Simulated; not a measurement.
**From PBE to G0W0: WS2 (layers cut from the bulk crystal)**

Wanted: the gap of WS2 (layers cut from the bulk crystal) with a many-body correction, and the time that it takes.

Calculated with an electronic-structure code; PBE, then G0W0 on it, plane waves, PAW.

### Step 1. Starting point

The cell holds 6 atoms: 4 S and 2 W. Its edges and angles: a = 3.157 Å, b = 3.157 Å, c = 41.700 Å, α = 90.0°, β = 90.0°, γ = 120.0°. It derives from WS2. Regions: layer 1, 3 atoms (2 S and 1 W); layer 2, 3 atoms (2 S and 1 W). Vacuum lies along c.

The structure was relaxed with PBE-D3(BJ). The runs that relaxed it are not among those shown. Spin-orbit coupling is left out unless a step names it. The Coulomb interaction is cut off across the vacuum.

### Step 2. The PBE band structure

Levels along a band path and on the mesh show where this functional puts the band edges.

This step: DFT, PBE, plane waves, PAW; PAW set soft_1.

input.yaml reads:

```yaml
crystal:
  lattice:
    - [3.1571023011, 0.0, 0.0]
    - [-1.5785511505, 2.7341307951, 0.0]
    - [0.0, 0.0, 41.7]
  atoms:
    - { symbol: S, position: [0.6666666667, 0.3333333333, 0.3892577191] }
    - { symbol: W, position: [0.3333333333, 0.6666666667, 0.4270625379] }
    - { symbol: S, position: [0.6666666667, 0.3333333333, 0.4648236041] }
    - { symbol: S, position: [0.3333333333, 0.6666666667, 0.5351763959] }
    - { symbol: W, position: [0.6666666667, 0.3333333333, 0.5729374621] }
    - { symbol: S, position: [0.3333333333, 0.6666666667, 0.6107422809] }
  periodic: [true, true, false]
kpoints:
  mp_grid: { grid: [9, 9, 1] }
  band_path:
    path:
      - [0, 0, 0]
      - [0.5, 0, 0]
      - [0.3333333333333, 0.3333333333333, 0]
      - [0, 0, 0]
    npoints: 10
hamiltonian:
  xc: pbe
  pseudopotentials: { kind: paw, paw: { folder: soft_1 } }
scf:
  occupations: { method: fermi_dirac, width: 0.02 }
  n_extra_bands: 6
output:
  eigenvalues: true
  write_density: true
  write_potential: true
  elf: true
  volumetric_format: npy
```

Run with:

```sh
$ dft run input.yaml --threads 2 --pin off --max-ram 73728MiB --backend cuda --events-out ev --progress --plain --runs-dir out --devices 1 --max-vram 13GiB
```

Numbers of over 12 decimals in the logs are rounded to 6 here.

Output:

```text
scf.n_extra_bands = 6 over 26 filled bands (N_el = 52.0): the run solves 32 bands
GPUs: using 1 of 1 available (devices: 1).
Engine: dft, x86_64-unknown-linux-gnu
Pseudopotentials: kind: paw
Pseudopotential: S, paw, valence charge 6, recommended cutoff 420 eV (normal), soft_1/S.paw
Pseudopotential: W, paw, valence charge 14, recommended cutoff 420 eV (normal), soft_1/W.paw
Functional definition: PBE
  parameter kappa = 0.804
  parameter beta = 0.066725
  exchange = pbe_x(kappa = kappa, mu = beta*pi^2/3)
  correlation = pbe_c(beta = beta)
device memory: the entry about to start is reckoned to put 3.0 GiB on a device that reports 38.9 GiB free (of which the cap on the GPU budget leaves the run 13.0 GiB)
GPU FFT provider: cuFFT
GPU libraries: cuBLAS 13.8.2, cuFFT 12.4.0, cuSOLVER 12.3.4
Crystal: 6 atoms, lattice volume = 359.952 Å³
Basis set: ecut = 420 eV, 6919 PW (Γ)
Bands: 32, of which v1, the nominal top of the filled ones, is band 26 counted from 1 (25 counted from 0)
Symmetry: 12 space group operations
Space group: P-3m1 (ITA 164), of the structure as read, at distance tolerance 7.1e-5 Å
k-points: 12 of 81
Non-local potential: S, projectors of the file, l = 0: 2, l = 1: 2, l = 2: 1
Non-local potential: W, projectors of the file, l = 0: 3, l = 1: 2, l = 2: 2, l = 3: 1
PAW form: soft (Blöchl's): semilocal exchange-correlation on the pseudo side does not see the compensation charge
PAW one-centre angular grid: S, 110 points (default); XC on 64 Gauss nodes
PAW one-centre angular grid: W, 590 points (default); XC on 64 Gauss nodes
Initial density: superposition of atomic densities (neutral atoms: chi_scale 0, normalization atom)
Initial wavefunctions: pseudopotential atomic-orbital guess
GPU buffer pool allocated for 165888 grid points (all kernels)
GPU transforms: local potential and band sums: pruned to the plane-wave sphere, on 24×24×288
Functional: x = pbe(κ = 0.804, μ = 0.219515), c = pbe(β = 0.066725)
SCF iter   1: F=—  HF=-24385.791093 eV  |F-HF|=—  |Δ(HF+E_count)|=         —  Δρ=2.55e-2  dr2=2.65e0  ethr=3.10e-3  ⟨swp⟩=16.4  Hψ=3284  notcnv=0
preconditioner: auto → Resta (q_TF=auto, 1.976 Å⁻¹)  ε∞=2.8  [insulator: Δε(μ)=1.443 eV  Ē_g=8.745 eV  σ=0.020 eV  W_gap=1.00  n_scr=26 (ndim 8)  ℏωp=11.7 eV  f_vac=0.687  D(μ)=0.00/eV (n_scr^D=0)  ε∞_Penn≈2.8  vacuum switching on, ρ_ref=5.5e-3 e/Å³]
SCF iter   2: F=—  HF=-24385.088144 eV  |F-HF|=—  |Δ(HF+E_count)|=   7.03e-1  Δρ=1.08e-2  dr2=6.13e-1  ethr=3.10e-3  ⟨swp⟩=4.2  Hψ=1081  notcnv=0
SCF iter   3: F=—  HF=-24385.014275 eV  |F-HF|=—  |Δ(HF+E_count)|=   7.39e-2  Δρ=6.41e-3  dr2=2.08e-1  ethr=1.18e-3  ⟨swp⟩=4.1  Hψ=827  notcnv=0
SCF iter   4: F=—  HF=-24384.980360 eV  |F-HF|=—  |Δ(HF+E_count)|=   3.39e-2  Δρ=1.89e-3  dr2=8.83e-3  ethr=4.00e-4  ⟨swp⟩=3.8  Hψ=893  notcnv=0
SCF iter   5: F=—  HF=-24384.981530 eV  |F-HF|=—  |Δ(HF+E_count)|=   1.17e-3  Δρ=4.47e-4  dr2=1.36e-3  ethr=1.70e-5  ⟨swp⟩=3.2  Hψ=966  notcnv=0
SCF iter   6: F=—  HF=-24384.981541 eV  |F-HF|=—  |Δ(HF+E_count)|=   1.10e-5  Δρ=1.55e-4  dr2=6.76e-4  ethr=2.61e-6  ⟨swp⟩=3.7  Hψ=867  notcnv=0
SCF iter   7: F=—  HF=-24384.981575 eV  |F-HF|=—  |Δ(HF+E_count)|=   3.39e-5  Δρ=1.02e-4  dr2=1.85e-4  ethr=1.30e-6  ⟨swp⟩=3.2  Hψ=653  notcnv=0
SCF iter   8: F=—  HF=-24384.981331 eV  |F-HF|=—  |Δ(HF+E_count)|=   2.44e-4  Δρ=4.46e-5  dr2=3.25e-5  ethr=3.55e-7  ⟨swp⟩=1.8  Hψ=488  notcnv=0
SCF iter   9: F=—  HF=-24384.981702 eV  |F-HF|=—  |Δ(HF+E_count)|=   3.71e-4  Δρ=7.37e-6  dr2=1.02e-6  ethr=6.25e-8  ⟨swp⟩=3.1  Hψ=683  notcnv=0
SCF iter  10: F=-24384.981702 eV  HF=-24384.981702 eV  |F-HF|=6.35e-8  |Δ(HF+E_count)|=   1.50e-8  Δρ=2.01e-6  dr2=8.34e-8  ethr=1.92e-10  ⟨swp⟩=5.5  Hψ=2031  notcnv=0
SCF 1 converged in 10 iterations: F = -24384.981702 eV  dr2 = 8.34e-8
  greatest PAW one-centre occupation: 0.999 electrons in one spin orbital (limit 2), on the W atom at site 4 (counted from 0), in its partial waves of l = 0
device memory: the entry about to start is reckoned to put 2.7 GiB on a device that reports 38.3 GiB free (of which the cap on the GPU budget leaves the run 13.0 GiB)
NSCF: frozen V_eff on 31 k-points
WARN: The output density's exchange-correlation potential varies sharply where the density is thin. Do not read a vacuum level from v_tot or v_xc, or from such a field of the output density. On a cell that repeats whose density bears no net charge and no dipole along the vacuum's axis use v_es (v_loc + v_h of the components); under efield.dipole_correction with no amplitude use v_es + v_field, which holds any externa [...]
SCF converged after 10 iterations
Free energy (F): -24384.981702 eV
Harris-Foulkes:  -24384.981702 eV  (|F-HF|=6.35e-8)
Internal energy: -24384.981702 eV  (E = F + TS)
E sigma→0 (E₀):  -24384.981702 eV
Fermi energy:    -4.565905 eV
--- Per-component energies (eV) ---
  E_band       = -1244.911046
  E_kinetic    = 1269.301423
  E_local      = -191946.070577  (includes V_loc(G=0)·N_el)
  E_nonlocal   = 87.687473
  E_hartree    = 95250.994799
  E_xc         = -892.229369
  E_vxc        = -795.319687  (∫ρ·V_xc dr)
  E_paw        = -19589.426267  (= ΣΔE_a)
  E_vpaw       = -362.554346  (= ΣTr[D̂ρ^β])
  E_aug_tail   = 0.000309  (compensation charges beyond the density's cutoff)
  E_ewald      = 91434.760507
  E_smearing   = -0.000000  (= −TS)
  E_closure    = 0.000000  (closes the sum)
  Σ components = -24384.981702   (vs F -24384.981702, Δ=0.00e0)
--- Band table (eV; the first three rows and the last of 12) ---
  k-point 0: bands = [... 22 lower, -7.2440, -7.2440, -6.0147, -5.2662, -2.7681, -2.7681, -2.7502, -2.7502, ... 2 higher]
  k-point 1: bands = [... 22 lower, -7.2043, -6.8469, -6.0608, -5.5699, -3.0839, -2.9688, -2.8912, -2.8677, ... 2 higher]
  k-point 2: bands = [... 22 lower, -7.4625, -7.0667, -6.4532, -6.3817, -3.5728, -3.1523, -3.1464, -3.0071, ... 2 higher]
  k-point 11: bands = [... 22 lower, -8.0860, -8.0860, -5.7589, -5.6389, -3.7599, -3.7599, -2.7652, -2.0900, ... 2 higher]
```

Elapsed: 6.2 s, on 1 × NVIDIA H100 80GB HBM3 (shared by 6 runs) with 2 threads of AMD EPYC 7R13 (Zen 3), shared host; peak memory 1 GiB.

Reading the cycles: dr2 is the Hartree energy of the density residual (eV), the measure of convergence; HF is the Harris–Foulkes estimate of the energy, which meets the free energy F at convergence.

This step gave:

* filled bands: 26
* gap: 1.354 eV
* valence top at: Γ
* conduction bottom at: k = (0.167, 0.167, 0.000)
* least direct gap: 1.879 eV
* cell height: 41.70 Å
* thickness between outer atoms: 9.236 Å
* ionisation potential (top face): 5.266 eV
* electron affinity (top face): 3.912 eV

Over mesh and path the gap is 1.354 eV, from k = Γ to k = (0.167, 0.167, 0.000). The least direct gap found is 1.879 eV, at k = (0.333, 0.333, 0.000). On the 9×9×1 mesh alone the same run gives 1.451 eV, so that mesh misses an edge of PBE: 1.451 − 1.354 = +0.097 eV. The program's warnings for this run: xc potential rough in thin density.

Electronic bands along the path, in eV, zero at the top of the highest nominally filled band:

```csv
point,band 23,band 24,band 25,band 26,band 27,band 28,band 29,band 30
Γ,-1.98,-1.98,-0.75,0.00,2.50,2.50,2.52,2.52
halfway,-2.30,-1.92,-1.37,-1.29,1.70,2.09,2.15,2.22
M,-1.71,-1.59,-1.44,-1.34,2.53,2.55,2.88,3.04
halfway,-2.75,-2.51,-0.94,-0.79,2.18,2.23,3.00,3.21
K,-2.82,-2.82,-0.49,-0.37,1.51,1.51,2.50,3.18
halfway,-1.86,-1.75,-1.32,-1.30,1.35,1.81,2.33,2.51
Γ,-1.98,-1.98,-0.75,0.00,2.50,2.50,2.52,2.52
```

Electrostatic potential energy in the ca plane at fractional y = 0.333, with atoms of S and W within 0.2 Å of it. With pseudopotentials it is smooth inside the atoms' cores, unlike the true potential.

Ten even steps from '0' (-49 eV) to '9' (0 eV), each cell a mean:
```
99999999999999999975467878864479999998852236
99999999999999999840016888720027999998720003
99999999999999999821205888602117999998610002
99999999999999999840016888720038999998720003
99999999999999999986568777875579999988863346
99999999999999999999887656788999999877888788
99999999999999999999987545789999999877888888
99999999999999999998888666788899999888887778
```
Columns run along c (16.0 Å, from fractional 0.22 to 0.60 of the cell; values clipped at the 3rd and 97th percentile), rows up along a (3.2 Å). Atoms in or near the plane, at fractional coordinates: S at (0.39, 0.67), S at (0.46, 0.67), W at (0.57, 0.67).

Valence density in the ca plane at fractional y = 0.333, with atoms of S and W within 0.2 Å of it. It is the smooth field of the valence electrons, not physical close to the nuclei.

Values in e/Å³, 5 rows by 16 columns, each cell a mean:
```
0.0 0.0 0.0 0.0 0.0 0.0 0.4 0.9 0.5 0.5 0.9 0.3 0.1 0.3 1.7 2.0
0.0 0.0 0.0 0.0 0.0 0.0 0.7 0.7 0.5 0.6 0.7 0.6 0.1 0.2 3.5 4.0
0.0 0.0 0.0 0.0 0.0 0.0 0.4 0.9 0.5 0.5 0.9 0.4 0.1 0.3 1.8 2.0
0.0 0.0 0.0 0.0 0.0 0.0 0.1 0.3 0.5 0.5 0.3 0.1 0.1 0.5 0.4 0.4
0.0 0.0 0.0 0.0 0.0 0.0 0.1 0.3 0.5 0.5 0.3 0.1 0.1 0.5 0.4 0.4
```
Columns run along c (16.0 Å, from fractional 0.22 to 0.60 of the cell), rows up along a (3.2 Å). Atoms in or near the plane, at fractional coordinates: S at (0.39, 0.67), S at (0.46, 0.67), W at (0.57, 0.67).

### Step 3. One-shot GW

G0W0 replaces the xc potential by a self-energy built once from the orbitals of the start. Levels are corrected in the window of bands that the input names, at points of the mesh.

This step: G0W0 on PBE, plane waves, PAW; PAW set soft_1.

input.yaml, the sections that differ from step 2:

```yaml
kpoints:
  mp_grid: { grid: [9, 9, 1] }
scf:
  occupations: { method: fixed }
  convergence: { dr2_threshold: 1.0e-10 }
gw:
  n_empty_bands: 478
  ecut_chi: 70.0
  qp_bands: [v2, c2]
  qp_kpoints: band_edges
  screening: { model: contour_deformation }
# crystal, hamiltonian: as in step 2
# output: removed
```

Output:

```text
GPUs: using 1 of 1 available (devices: 1).
[...]
GPU FFT provider: cuFFT
GPU libraries: cuBLAS 13.8.2, cuFFT 12.4.0, cuSOLVER 12.3.4
Crystal: 6 atoms, lattice volume = 359.952 Å³
Basis set: ecut = 420 eV, 6919 PW (Γ)
Bands: 32, of which v1, the nominal top of the filled ones, is band 26 counted from 1 (25 counted from 0)
Symmetry: 12 space group operations
[...]
k-points: 12 of 81
[...]
GPU buffer pool allocated for 165888 grid points (all kernels)
[...]
SCF iter   1: F=—  HF=-24385.790705 eV  |F-HF|=—  |Δ(HF+E_count)|=         —  Δρ=2.55e-2  dr2=2.64e0  ethr=3.10e-3  ⟨swp⟩=7.4  Hψ=2429  notcnv=0  defer=31
[...]
SCF iter  14: F=-24384.981702 eV  HF=-24384.981702 eV  |F-HF|=2.04e-10  |Δ(HF+E_count)|=  6.55e-11  Δρ=2.40e-8  dr2=3.23e-12  ethr=1.00e-12  ⟨swp⟩=12.9  Hψ=2086  notcnv=0
SCF 1 converged in 14 iterations: F = -24384.981702 eV  dr2 = 3.23e-12
[...]
NSCF: frozen V_eff on 12 k-points, pencils in batches of 32, up to order 128
the band table was solved once the SCF had ended and its energy, with any forces and stress, was formed, with the checks that follow a solve (2329 applications of the Hamiltonian). They found nothing against the state; the energy, forces and stress were not computed again (output.eigenvalues in the input reference)
[...]
NSCF: frozen V_eff on 12 k-points
G₀W₀ screening: q 1/12
[... further progress lines ...]
[...]
SCF converged after 14 iterations
Free energy (F): -24384.981702 eV
[...]
Internal energy: -24384.981702 eV  (E = F + TS)
E sigma→0 (E₀):  -24384.981702 eV
Fermi energy:    -5.266244 eV
[...]
--- Band table (eV; the first three rows and the last of 12) ---
  k-point 0: bands = [... 22 lower, -7.2440, -7.2440, -6.0147, -5.2662, -2.7681, -2.7681, -2.7502, -2.7502, ... 2 higher]
  k-point 1: bands = [... 22 lower, -7.2043, -6.8469, -6.0607, -5.5699, -3.0839, -2.9688, -2.8912, -2.8677, ... 2 higher]
  k-point 2: bands = [... 22 lower, -7.4625, -7.0667, -6.4532, -6.3817, -3.5728, -3.1523, -3.1464, -3.0071, ... 2 higher]
  k-point 11: bands = [... 22 lower, -8.0860, -8.0860, -5.7589, -5.6388, -3.7598, -3.7598, -2.7651, -2.0899, ... 2 higher]
--- G₀W₀: contour deformation, 7 samples at zero and on the imaginary axis and 2 off it, 81 q-points, 478 empty bands' worth ---
  eigenvalues of the whole cell's RPA ε∞ on this k-mesh (on a slab, of 1 + 4πα/V) = 1.2414, 4.7495, 4.7495; static W/v taken at q = 0 is 0.384884
  gw.qp_kpoints: band_edges: 9 of 12 stored k-points solved, in 1 pass; an edge of the gap read off the rows below is read off those points alone
    valence top: of the k-points left out ik 8 came nearest to being solved in a further pass, in band 26 (counted from 1, as in the quasiparticle table): it holds the edge there only if its correction is more favourable than any solved in that band by at least 0.943 eV; those differ by 0.084 eV
    conduction bottom: of the k-points left out ik 3 came nearest to being solved in a further pass, in band 27 (counted from 1, as in the quasiparticle table): it holds the edge there only if its correction is more favourable than any solved in that band by at least 0.542 eV; those differ by 0.160 eV
    ik  band        ε_KS         Σx   Σc(E_QP)       V_xc       Z   E_QP_lin       E_QP  E_QP is
     0    25     -6.0147   -18.2272     1.0452   -17.0117  0.7451    -6.1855    -6.1850  root
     0    26     -5.2662   -19.1057     0.7730   -18.2602  0.7503    -5.3387    -5.3386  root
     0    27     -2.7681   -13.7989    -3.9036   -18.3712  0.7476    -2.0891    -2.0995  root
     0    28     -2.7681   -13.7989    -3.9036   -18.3712  0.7476    -2.0891    -2.0995  root
     1    25     -6.0607   -18.5579     1.0904   -17.3122  0.7443    -6.2164    -6.2160  root
     1    26     -5.5699   -19.1536     0.9218   -18.1476  0.7486    -5.6541    -5.6540  root
     1    27     -3.0839   -13.4266    -3.6886   -17.6938  0.7443    -2.4976    -2.5053  root
     1    28     -2.9688   -13.4593    -3.7605   -17.8271  0.7441    -2.3527    -2.3615  root
     2    25     -6.4532   -18.9719     1.2762   -17.5553  0.7404    -6.5940    -6.5936  root
     2    26     -6.3817   -19.0508     1.2523   -17.6679  0.7419    -6.5126    -6.5123  root
     2    27     -3.5728   -13.0899    -3.6092   -17.2229  0.7531    -3.0436    -3.0491  root
     2    28     -3.1523   -13.3719    -3.7450   -17.6844  0.7469    -2.5773    -2.5848  root
     5    25     -6.2680   -19.0531     1.2096   -17.7070  0.7418    -6.4048    -6.4045  root
     5    26     -6.1219   -19.1858     1.1485   -17.9287  0.7443    -6.2306    -6.2303  root
     5    27     -3.6035   -13.1533    -3.5089   -17.1930  0.7528    -3.0672    -3.0727  root
     5    28     -3.2472   -13.4693    -3.6738   -17.7282  0.7475    -2.6546    -2.6621  root
     6    25     -6.6448   -19.3767     1.4189   -17.8248  0.7386    -6.7783    -6.7779  root
     6    26     -6.6009   -19.4243     1.3894   -17.9059  0.7389    -6.7302    -6.7298  root
     6    27     -3.8154   -13.2894    -3.5159   -17.3238  0.7557    -3.2920    -3.2969  root
     6    28     -3.3867   -13.7680    -3.7179   -18.0657  0.7489    -2.7998    -2.8070  root
     7    25     -6.5371   -18.8797     1.4551   -17.2499  0.7440    -6.7124    -6.7118  root
     7    26     -6.4611   -19.0727     1.3906   -17.5264  0.7441    -6.6172    -6.6168  root
     7    27     -3.3382   -14.1765    -3.8302   -18.5670  0.7489    -2.7712    -2.7779  root
     7    28     -2.9892   -14.7871    -3.9611   -19.3511  0.7415    -2.3774    -2.3864  root
     9    25     -6.4735   -19.2569     1.2673   -17.8662  0.7413    -6.5972    -6.5969  root
     9    26     -6.4521   -19.3033     1.2807   -17.9025  0.7417    -6.5724    -6.5722  root
     9    27     -3.6594   -13.4772    -3.5436   -17.5293  0.7556    -3.1460    -3.1509  root
     9    28     -3.1496   -13.8145    -3.7056   -18.0762  0.7478    -2.5865    -2.5935  root
    10    25     -6.1363   -18.6455     0.9295   -17.5886  0.7478    -6.2639    -6.2636  root
    10    26     -6.0208   -18.9098     0.8855   -17.9209  0.7483    -6.1243    -6.1241  root
    10    27     -3.3293   -15.5496    -3.7032   -19.8372  0.7451    -2.7376    -2.7449  root
    10    28     -3.2173   -15.8269    -3.7549   -20.1848  0.7431    -2.6062    -2.6144  root
    11    25     -5.7589   -18.6476     0.6023   -17.9458  0.7510    -5.8585    -5.8583  root
    11    26     -5.6388   -18.9187     0.5571   -18.2900  0.7510    -5.7104    -5.7104  root
    11    27     -3.7598   -15.8446    -3.4748   -19.9125  0.7512    -3.1603    -3.1667  root
    11    28     -3.7598   -15.8446    -3.4748   -19.9125  0.7512    -3.1603    -3.1667  root
```

Run time: 58 s. Hardware: 1 × NVIDIA H100 80GB HBM3 (shared by 6 runs) with 2 threads; peak memory 2.4 GiB.

Numbers from this step:

* bands summed: 504
* plane waves in the screening matrix: 477
* q-points in the mesh: 81
* G0W0 gap over the corrected points: 2.042 eV
* k of the valence top: 0, 0, 0
* k of the conduction bottom: 0.1111, 0.2222, 0
* starting gap on the mesh: 1.451 eV
* Z at the valence top: 0.7503
* Z at the conduction bottom: 0.7557
* least direct G0W0 gap over the corrected points: 2.544 eV

Over 9 of 12 irreducible mesh points the G0W0 gap is 2.042 eV, from k = Γ to k = (0.111, 0.222, 0.000). The PBE gap of this run on the mesh is 1.451 eV. The two states that bound the G0W0 gap lie that far apart at the start, so the correction of the gap is 2.042 − 1.451 = +0.591 eV.

Labels follow the order of the start: v1 is the top filled band, c1 the lowest empty one; levels that stay degenerate share a row, the window can cut a multiplet, doubted levels are not marked in this list, bands outside the window were not corrected, and the list may be a part of the corrected levels. The levels before and after the correction (eV, zero at the valence-band top of each column):

```csv
,conduction bottom,valence top
Kohn-Sham,1.45,0.00
G0W0,2.04,0.00
```

```csv
,level,occupation,energy (eV)
Kohn-Sham,Γ v2,2,-0.748
Kohn-Sham,Γ v1,2,0.000
Kohn-Sham,Γ c1-c2,0,2.498
Kohn-Sham,(0.111 0.222 0) v2,2,-1.379
Kohn-Sham,(0.111 0.222 0) v1,2,-1.335
Kohn-Sham,(0.111 0.222 0) c1,0,1.451
Kohn-Sham,(0.111 0.222 0) c2,0,1.880
G0W0,Γ v2,2,-0.846
G0W0,Γ v1,2,0.000
G0W0,Γ c1-c2,0,3.239
G0W0,(0.111 0.222 0) v2,2,-1.439
G0W0,(0.111 0.222 0) v1,2,-1.391
G0W0,(0.111 0.222 0) c1,0,2.042
G0W0,(0.111 0.222 0) c2,0,2.532
```

The parts of the quasiparticle energy for the two states that bound the G0W0 gap, in eV on the run's own scale (QP = start + Σx + Σc − Vxc, with Σc at the quasiparticle energy):

```csv
edge,k,band,start,Σx,Σc,Vxc,Z,QP
valence top,Γ,26,−5.266,−19.106,0.773,−18.260,0.750,−5.339
conduction bottom,"(0.111, 0.222, 0.000)",27,−3.815,−13.289,−3.516,−17.324,0.756,−3.297
```

(Part 1 of 2 ends here.)

[Paths, hosts, dates, memory and timing lines, banners, echoed tables and standing remarks are left out of the program output.]

[Logs are printed without paths, hosts, clocks, repeated set-up lines and the standing remarks that a program may print on its own settings, such as how far it seeks lower states.]

[Runs of the session that timed out or met a known fault of the program may be left out.]

[Cells called generated may have been cut or substituted from an entry of the Crystallography Open Database or the Materials Project.]

[Hosts, paths, dates, database ids (printed as entryN), source tags and the programs' standing remarks are cut or masked in the printed files.]
